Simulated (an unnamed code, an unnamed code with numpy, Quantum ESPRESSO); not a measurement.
# RbCl: band edges in two programs, part 4 of 4

Aim: do two plane-wave programs agree on the gap, masses and deformation potentials of RbCl?

Quantum ESPRESSO 7.5 and the unnamed code; DFT LDA, scalar-relativistic, plane waves, PseudoDojo stringent norm-conserving pseudopotentials (the session's first sound run).

So far, hole density-of-states mass at 300 K (m_e): step 5 (transport from the interpolated bands, Quantum ESPRESSO) 4.81.

## (9) Bands over the whole zone, the unnamed code

This step: DFT LDA, scalar-relativistic, plane waves, PAW (unnamed code).

File input.yaml:

```yaml
crystal:
  lattice:
    - [3.784861856, 0.0, 0.0]
    - [0.0, 3.784861856, 0.0]
    - [0.0, 0.0, 3.784861856]
  atoms:
    - { symbol: Rb, position: [0.0, 0.0, 0.0] }
    - { symbol: Cl, position: [0.5, 0.5, 0.5] }
kpoints:
  mp_grid: { grid: [6, 6, 6] }
  band_path:
    path:
      - [[0.0, 0.0, 0.0], [0.0, 0.5, 0.0], [0.5, 0.5, 0.0], [0.0, 0.0, 0.0], [0.5, 0.5, 0.5], [0.0, 0.5, 0.0]]
      - [[0.5, 0.5, 0.5], [0.5, 0.5, 0.0]]
    npoints: 8
hamiltonian:
  xc: lda
scf:
  occupations: { method: gaussian, width: 0.01 }
  n_extra_bands: 8
output:
  eigenvalues: true
  boltztrap: { nscf_kmesh: [18, 18, 18] }
checkpoint:
  read: start.run
  write: ck
  compress: false
  write_wavefunctions: false
  write_every: 100000
```

Run with:

```console
dft run input.yaml --threads 4 --pin off --max-ram 9216MiB --backend cpu --events-out ev --progress --plain --runs-dir out
```

Numbers of over 12 decimals in the logs are rounded to 6 here.

The log of the run:

```text
scf.n_extra_bands = 8 over 8 filled bands (N_el = 16.0): the run solves 16 bands
Engine: dft, aarch64-unknown-linux-gnu
Pseudopotentials: kind: paw
Pseudopotential: Rb, paw, valence charge 9, recommended cutoff 420 eV (normal), Rb.paw
Pseudopotential: Cl, paw, valence charge 7, recommended cutoff 420 eV (normal), Cl.paw
Functional definition: SPW92
  exchange = slater_x
  correlation = pw_c
Crystal: 2 atoms, lattice volume = 54.219 Å³
[...]
--- Band table (eV; the first three rows and the last of 20) ---
  k-point 0: bands = [... 4 lower, -4.7990, 3.3001, 3.3001, 3.3001, 8.4744, 9.1765, 9.1765, 14.5781, ... 4 higher]
  k-point 1: bands = [... 4 lower, -4.7710, 2.7364, 3.2524, 3.2524, 9.2244, 9.4240, 9.9204, 14.3984, ... 4 higher]
  k-point 2: bands = [... 4 lower, -4.7138, 1.8559, 3.1529, 3.1529, 10.1119, 10.7740, 11.4622, 13.9672, ... 4 higher]
  k-point 19: bands = [... 4 lower, -5.2576, 1.8047, 1.8047, 1.8047, 13.2503, 13.2503, 13.2503, 13.5332, ... 4 higher]
[key lines of the parts left out:]
SCF converged after 2 iterations
Free energy (F): -4218.751426 eV
Fermi energy:    5.923207 eV
```

Wall time 1.6 s (4 threads of Arm Neoverse V2, shared host); peak memory 0.32 GiB.

Numbers from this step:

* free energy: -4218.7514 eV
* energy per atom: -2109.3757 eV
* gap on the ground-state mesh: 5.102 eV
* direct gap on the ground-state mesh: 5.174 eV

The electronic bands at the labelled points (eV, zero at the Fermi level of the run; v1 is the highest filled band, c1 the lowest empty one):

| point | v3 | v2 | v1 | c1 | c2 | c3 | c4 |
| --- | --- | --- | --- | --- | --- | --- | --- |
| Γ | -2.62 | -2.62 | -2.62 | 2.55 | 3.25 | 3.25 | 8.65 |
| halfway | -3.66 | -2.72 | -2.72 | 3.80 | 4.04 | 4.76 | 8.38 |
| X | -4.44 | -2.82 | -2.82 | 4.80 | 5.97 | 6.16 | 6.94 |
| halfway | -3.95 | -3.19 | -2.69 | 4.29 | 5.06 | 6.86 | 7.12 |
| M | -3.48 | -3.48 | -2.55 | 3.39 | 4.24 | 6.21 | 6.21 |
| halfway | -3.67 | -3.14 | -2.70 | 4.28 | 4.62 | 5.76 | 7.17 |
| Γ | -2.62 | -2.62 | -2.62 | 2.55 | 3.25 | 3.25 | 8.65 |
| halfway | -3.37 | -3.33 | -3.33 | 5.59 | 5.81 | 5.81 | 6.38 |
| R | -4.12 | -4.12 | -4.12 | 7.33 | 7.33 | 7.33 | 7.61 |
| halfway | -3.85 | -3.53 | -3.07 | 5.21 | 5.58 | 5.83 | 7.12 |
| X | -4.44 | -2.82 | -2.82 | 4.80 | 5.97 | 6.16 | 6.94 |
| jump to R | -4.12 | -4.12 | -4.12 | 7.33 | 7.33 | 7.33 | 7.61 |
| halfway | -3.80 | -3.80 | -3.43 | 4.97 | 5.91 | 6.44 | 6.44 |
| M | -3.48 | -3.48 | -2.55 | 3.39 | 4.24 | 6.21 | 6.21 |

The electronic bands as a text plot (rows in eV, shown from -4.4 to 6.2 only):

```
    6.0 |     +++++    +                ++       ++++ ++++   +
    5.5 |    + +   +        ++          +++++     ++++++    +
    5.1 |     +     +                 ++            ++++     ++
    4.7 |   ++ +++++ +    +++++       ++                ++     +
    4.2 |  ++++     + ++++ ++++      +                        + +
    3.8 | +++        +    +    +     +                         +
    3.3 |+++          ++++     ++++++                           +
    2.9 |++                     ++ ++
    2.4 |                         +
    2.0 |
    1.6 |
    1.1 |
    0.7 |
    0.2 |
   -0.2 |
   -0.7 |
   -1.1 |
   -1.6 |
   -2.0 |
   -2.4 |**          ******     ***                             *
   -2.9 |************      ******* *****            ******     *
   -3.3 |  *        ***********      ******       ****       ** *
   -3.8 |   **      **    ****            ****   *****     *****
   -4.2 |     ******                         ****     ******
         Γ      X      M          Γ            R        X|R     M
```

On this path the gap is indirect, 5.10 eV, with the valence top at M and the conduction bottom at Γ. The least direct gap is 5.17 eV.

## (10) Effective masses, the unnamed code

input.yaml, the sections that differ from step 9:

```yaml
kpoints:
  mp_grid: { grid: [6, 6, 6] }
output:
  eigenvalues: true
  eigenstates:
    kpoints:
      - [0.0, 0.0, 0.0]
      - [0.004819036, 0.0, 0.0]
      - [0.0, 0.004819036, 0.0]
      - [0.0, 0.0, 0.004819036]
      - [0.003407573, 0.003407573, 0.0]
      - [0.003407573, -0.003407573, 0.0]
      - [0.003407573, 0.0, 0.003407573]
      - [0.003407573, 0.0, -0.003407573]
      [... 204 more points cut here ...]
# crystal, hamiltonian, scf, checkpoint: as in step 9
```

The log of the run:

```text
[...]
Crystal: 2 atoms, lattice volume = 54.219 Å³
Basis set: ecut = 420 eV, 1045 PW (Γ)
Bands: 16, of which v1, the nominal top of the filled ones, is band 8 counted from 1 (7 counted from 0)
Symmetry: 48 space group operations
[...]
k-points: 20 of 216
[...]
--- Band table (eV; the first three rows and the last of 20) ---
  k-point 0: bands = [... 4 lower, -4.7990, 3.3001, 3.3001, 3.3001, 8.4744, 9.1765, 9.1765, 14.5781, ... 4 higher]
  k-point 1: bands = [... 4 lower, -4.7710, 2.7364, 3.2524, 3.2524, 9.2244, 9.4240, 9.9204, 14.3984, ... 4 higher]
  k-point 2: bands = [... 4 lower, -4.7138, 1.8559, 3.1529, 3.1529, 10.1119, 10.7740, 11.4622, 13.9672, ... 4 higher]
  k-point 19: bands = [... 4 lower, -5.2576, 1.8047, 1.8047, 1.8047, 13.2503, 13.2503, 13.2503, 13.5332, ... 4 higher]
[key lines of the parts left out:]
SCF converged after 2 iterations
Free energy (F): -4218.751426 eV
Fermi energy:    5.923207 eV
```

Wall time 1.6 s (4 threads); peak memory 0.32 GiB; 6 s of CPU time.

Numbers from this step:

| Property | Result |
| --- | --- |
| gap | 5.102 eV |

Principal masses from central differences at 0.008 and 0.03 1/Å; none where several bands meet, where no mass tensor could be fitted or where the gap at the point is too small for a parabola. Band extrema:

| band | point | k1 | k2 | k3 | valleys in the zone | degeneracy | E - E_VBM (eV) | direct gap there (eV) | m1 (m_e) | m2 (m_e) | m3 (m_e) | DOS mass of one valley (m_e) | conductivity mass (m_e) | non-parabolicity (1/eV) |
| --- | --- | --- | --- | --- | --- | --- | --- | --- | --- | --- | --- | --- | --- | --- |
| conduction | Γ | 0 | 0 | 0 | 1 | 1 | 5.102 | 5.174 | 0.332 | 0.332 | 0.332 | 0.332 | 0.332 | - |
| conduction | M | 0 | -0.5 | -0.5 | 3 | 1 | 5.944 | 5.944 | 0.378 | 0.603 | 0.603 | 0.516 | 0.503 | - |
| valence | M | 0 | -0.5 | -0.5 | 3 | 1 | 0 | 5.944 | 0.515 | 3.66 | 3.66 | 1.9 | 1.21 | - |
| valence | Γ | 0 | 0 | 0 | 1 | 3 | -0.0719 | 5.174 | - | - | - | - | - | - |

Cartesian directions of the cell. Directional masses, by row:

| band | point | branch from the edge | offset from the edge (eV) | m along 100 (m_e) | m along 010 (m_e) | m along 001 (m_e) | m along 110 (m_e) | m along 101 (m_e) | m along 011 (m_e) | m along 111 (m_e) |
| --- | --- | --- | --- | --- | --- | --- | --- | --- | --- | --- |
| conduction | Γ | 1 | 0 | 0.333 | 0.333 | 0.333 | 0.331 | 0.331 | 0.331 | 0.331 |
| conduction | M | 1 | 0 | 0.378 | 0.603 | 0.603 | 0.465 | 0.465 | 0.603 | 0.503 |
| valence | M | 1 | 0 | 0.514 | 3.64 | 3.64 | 0.903 | 0.903 | 3.65 | 1.21 |
| valence | Γ | 1 | 0 | 5.67 | 5.67 | 5.67 | 5.68 | 5.68 | 5.68 | 2.08 |
| valence | Γ | 2 | 0 | 5.67 | 5.67 | 5.67 | 1.58 | 1.58 | 1.58 | 2.08 |
| valence | Γ | 3 | 0 | 0.42 | 0.42 | 0.42 | 0.52 | 0.52 | 0.52 | 0.565 |

The refined gap is 5.102 eV, within a few meV of the value on the ground-state mesh.

## (11) Transport from the interpolated bands, the unnamed code

This step: DFT LDA, scalar-relativistic, plane waves, PAW (unnamed code with numpy post-processing).

This step gave:

```yaml
hole_density_of_states_mass_at_300_k: 4.85 m_e, all valleys
electron_density_of_states_mass_at_300_k: 0.343 m_e, all valleys; rough where light
gap_used: 5.102 eV
```

Mean of the diagonal. The Seebeck coefficient by n-type doping:

| n-type doping (cm^-3) | 300 K (μV/K) | 600 K (μV/K) | 900 K (μV/K) |
| --- | --- | --- | --- |
| 1.0e17 | -552 | -643 | -697 |
| 1.0e18 | -356 | -445 | -499 |
| 3.0e18 | -264 | -352 | -405 |
| 1.0e19 | -170 | -252 | -303 |
| 3.0e19 | -99.1 | -167 | -214 |
| 1.0e20 | -48.1 | -91.6 | -129 |
| 3.0e20 | -24.1 | -48.1 | -75.6 |
| 1.0e21 | -26 | -51.8 | -76.1 |

Mean of the diagonal. Table of Seebeck coefficient by p-type doping:

| p-type doping (cm^-3) | 300 K (μV/K) | 600 K (μV/K) | 900 K (μV/K) |
| --- | --- | --- | --- |
| 1.0e17 | 914 | 1046 | 1099 |
| 1.0e18 | 715 | 847 | 900 |
| 3.0e18 | 621 | 752 | 806 |
| 1.0e19 | 517 | 649 | 702 |
| 3.0e19 | 424 | 554 | 607 |
| 1.0e20 | 324 | 452 | 504 |
| 3.0e20 | 241 | 359 | 410 |
| 1.0e21 | 166 | 263 | 308 |

Settings: bands on 18×18×18 points, 1452 star functions (5 a point), sums on 105×105×105; no shift of the gap.

The thermal density-of-states mass of electrons, 0.34 mₑ, agrees with 0.33 mₑ from the curvature and the valley count.

## (12) Deformation potentials, the unnamed code

This step gave:

```yaml
bulk_modulus: 27 GPa
conduction_volume_potential: -3.908 eV, from the deepest semicore band
valence_volume_potential: 1.553 eV, from the deepest semicore band
c11: 52.9 GPa
c44: 13.3 GPa
volume_deformation_potential_of_the_gap: -5.461 eV, dE_gap/dlnV
pressure_coefficient_of_the_gap: 202.5 meV/GPa
```

Central differences at +-0.005; hydro per unit volume strain; trig: xy = yz = xz; mean over a degenerate set; potential at the nuclei: smooth potential under a Gaussian of 0.2 Å, mean over atoms; neither reference gives absolute potentials. Deformation, by row:

| strain | band | point | kx (Å⁻¹) | ky (Å⁻¹) | kz (Å⁻¹) | dE/d(strain), from the electrostatic potential at the nuclei (eV) | the same from the deepest semicore band (eV) | lowest branch less the mean (eV) | highest branch less the mean (eV) |
| --- | --- | --- | --- | --- | --- | --- | --- | --- | --- |
| hydro | conduction | Γ | 0 | 0 | 0 | -4.668 | -3.908 | - | - |
| hydro | valence | M | 0 | -0.83 | -0.83 | 0.794 | 1.553 | - | - |
| zz | conduction | Γ | 0 | 0 | 0 | -4.668 | -3.904 | - | - |
| zz | valence | M | 0 | -0.83 | -0.83 | 2.344 | 3.107 | - | - |
| zz | valence | M | -0.83 | -0.83 | 0 | -2.315 | -1.551 | - | - |
| trig | conduction | Γ | 0 | 0 | 0 | 0.012 | 0.01 | - | - |
| trig | valence | M | 0 | -0.83 | -0.83 | 0.001 | -0.002 | - | - |

One per cent more volume, by uniform scaling, moves the gap of 5.10 eV by -55 meV.

## (13) Zone-centre phonons and dielectric response, the unnamed code

The force constants come from the linear response of the density to a displacement.

This step: DFT LDA, scalar-relativistic, plane waves, PAW (unnamed code).

input.yaml, the sections that differ from step 10:

```yaml
scf:
  occupations: { method: fixed }
output:
  eigenvalues: true
phonons:
  method: dfpt
  dielectric: true
  rigid_motions: translations
# crystal, kpoints, hamiltonian: as in step 10
# checkpoint: removed
```

The log of the run:

```text
[...]
Crystal: 2 atoms, lattice volume = 54.219 Å³
Basis set: ecut = 420 eV, 1045 PW (Γ), exchange–correlation on 54×54×54 points (8 copies of the dense FFT grid, shifted against one another)
Bands: 12, of which v1, the nominal top of the filled ones, is band 8 counted from 1 (7 counted from 0)
Symmetry: 48 space group operations
k-points: 40 of 216 (irreducible under 8 space group operations, time reversal used)
[...]
optical modes at Γ + LO–TO along q̂ = [1.0000, 0.0000, 0.0000]:
      ω (cm⁻¹)  modes    IR ((D/Å)²/amu)
[...]
optical modes at Γ + LO–TO along q̂ = [0.0000, 1.0000, 0.0000]:
      ω (cm⁻¹)  modes    IR ((D/Å)²/amu)
        120.01      2             2.8010
        182.71      1             1.4005
  optical modes at Γ + LO–TO along q̂ = [0.0000, 0.0000, 1.0000]:
      ω (cm⁻¹)  modes    IR ((D/Å)²/amu)
        120.01      2             2.8010
        182.71      1             1.4005
[key lines of the parts left out:]
SCF converged after 7 iterations
Free energy (F): -4218.751426 eV
Fermi energy:    3.371999 eV
```

Run time: 4.1 s. Hardware: 4 threads; peak memory 0.4 GiB; 14 s of CPU time.

This step gave:

* VBM k: 0, -0.5, -0.5
* CBM k: 0, 0, 0
* Γ frequencies: 0, 0, 0, 120.0, 120.0, 120.0 cm⁻¹ (negative: imaginary), no LO-TO term
* point group: m-3m

ε∞:

```
2.90 0.00 0.00
0.00 2.90 0.00
0.00 0.00 2.90
```

ε₀ (ions relaxed, fixed cell):

```
6.73 0.00 0.00
0.00 6.73 0.00
0.00 0.00 6.73
```

Born charge (rows field, columns displacement) (e), principal values of the symmetric part by kind of site:

| atom | atoms with these values | low | middle | high | mean |
| --- | --- | --- | --- | --- | --- |
| Rb1 | 1 | 1.23 | 1.23 | 1.23 | 1.23 |
| Cl2 | 1 | -1.23 | -1.23 | -1.23 | -1.23 |

In full for Rb1:

```
1.23 0.00 0.00
0.00 1.23 0.00
0.00 0.00 1.23
```

The ions raise the dielectric constant from 2.90 to 6.73, as means over the axes. At Γ itself the modes leave out the LO-TO term; with it the longitudinal polar modes lie above their transverse partners.

## (14) Outcome

| Item | Value |
| --- | --- |
| gap | 5.10 (Quantum ESPRESSO), 5.10 (unnamed code) eV |
| electron conductivity mass | 0.336 (Quantum ESPRESSO), 0.332 (unnamed code) mₑ |
| Seebeck, n-type 1e19 cm⁻³, 300 K | -170 (Quantum ESPRESSO), -170 (unnamed code) µV/K |
| Seebeck, p-type 1e19 cm⁻³, 300 K | 516 (Quantum ESPRESSO), 517 (unnamed code) µV/K |
| volume deformation potential of the gap | -5.46 (Quantum ESPRESSO), -5.46 (unnamed code) eV |
| pressure coefficient of the gap | 202 (Quantum ESPRESSO), 202 (unnamed code) meV/GPa |
| bulk modulus | 27.1 (Quantum ESPRESSO), 27 (unnamed code) GPa |
| C44 | 13.5 (Quantum ESPRESSO), 13.3 (unnamed code) GPa |
| ε∞ | 2.91 (Quantum ESPRESSO), 2.90 (unnamed code) |
| static dielectric constant | 6.75 (Quantum ESPRESSO), 6.73 (unnamed code) |

In words: The gaps differ by 1 meV. Among the quantities of the table that exceed 0.2 in their units, and the masses, the largest relative difference is in the C44 (1.5 %), and the median over these 10 is 0.2 %. The programs use different potentials, which explains part of the differences. Potentials of a single edge depend on each program's reference level, so only differences of edges are ranked here. The runs shown took, of CPU time, 26 s in the unnamed code, on shared hosts. The structure was relaxed in Quantum ESPRESSO beforehand. The strained runs behind the potentials are not shown. Semilocal functionals usually give gaps that are too small, and light masses that are too light along with them. Spin–orbit coupling is left out, which can shift and split bands of the heavier elements.

[Launcher and loader lines and one remark on files are left out of these logs.]

[Logs are printed without paths, hosts, clocks, repeated set-up lines and the standing remarks that a program may print on its own settings, such as how far it seeks lower states.]

[Hosts, paths, dates, database ids (printed as entryN), source tags and the programs' standing remarks are cut or masked in the printed files.]
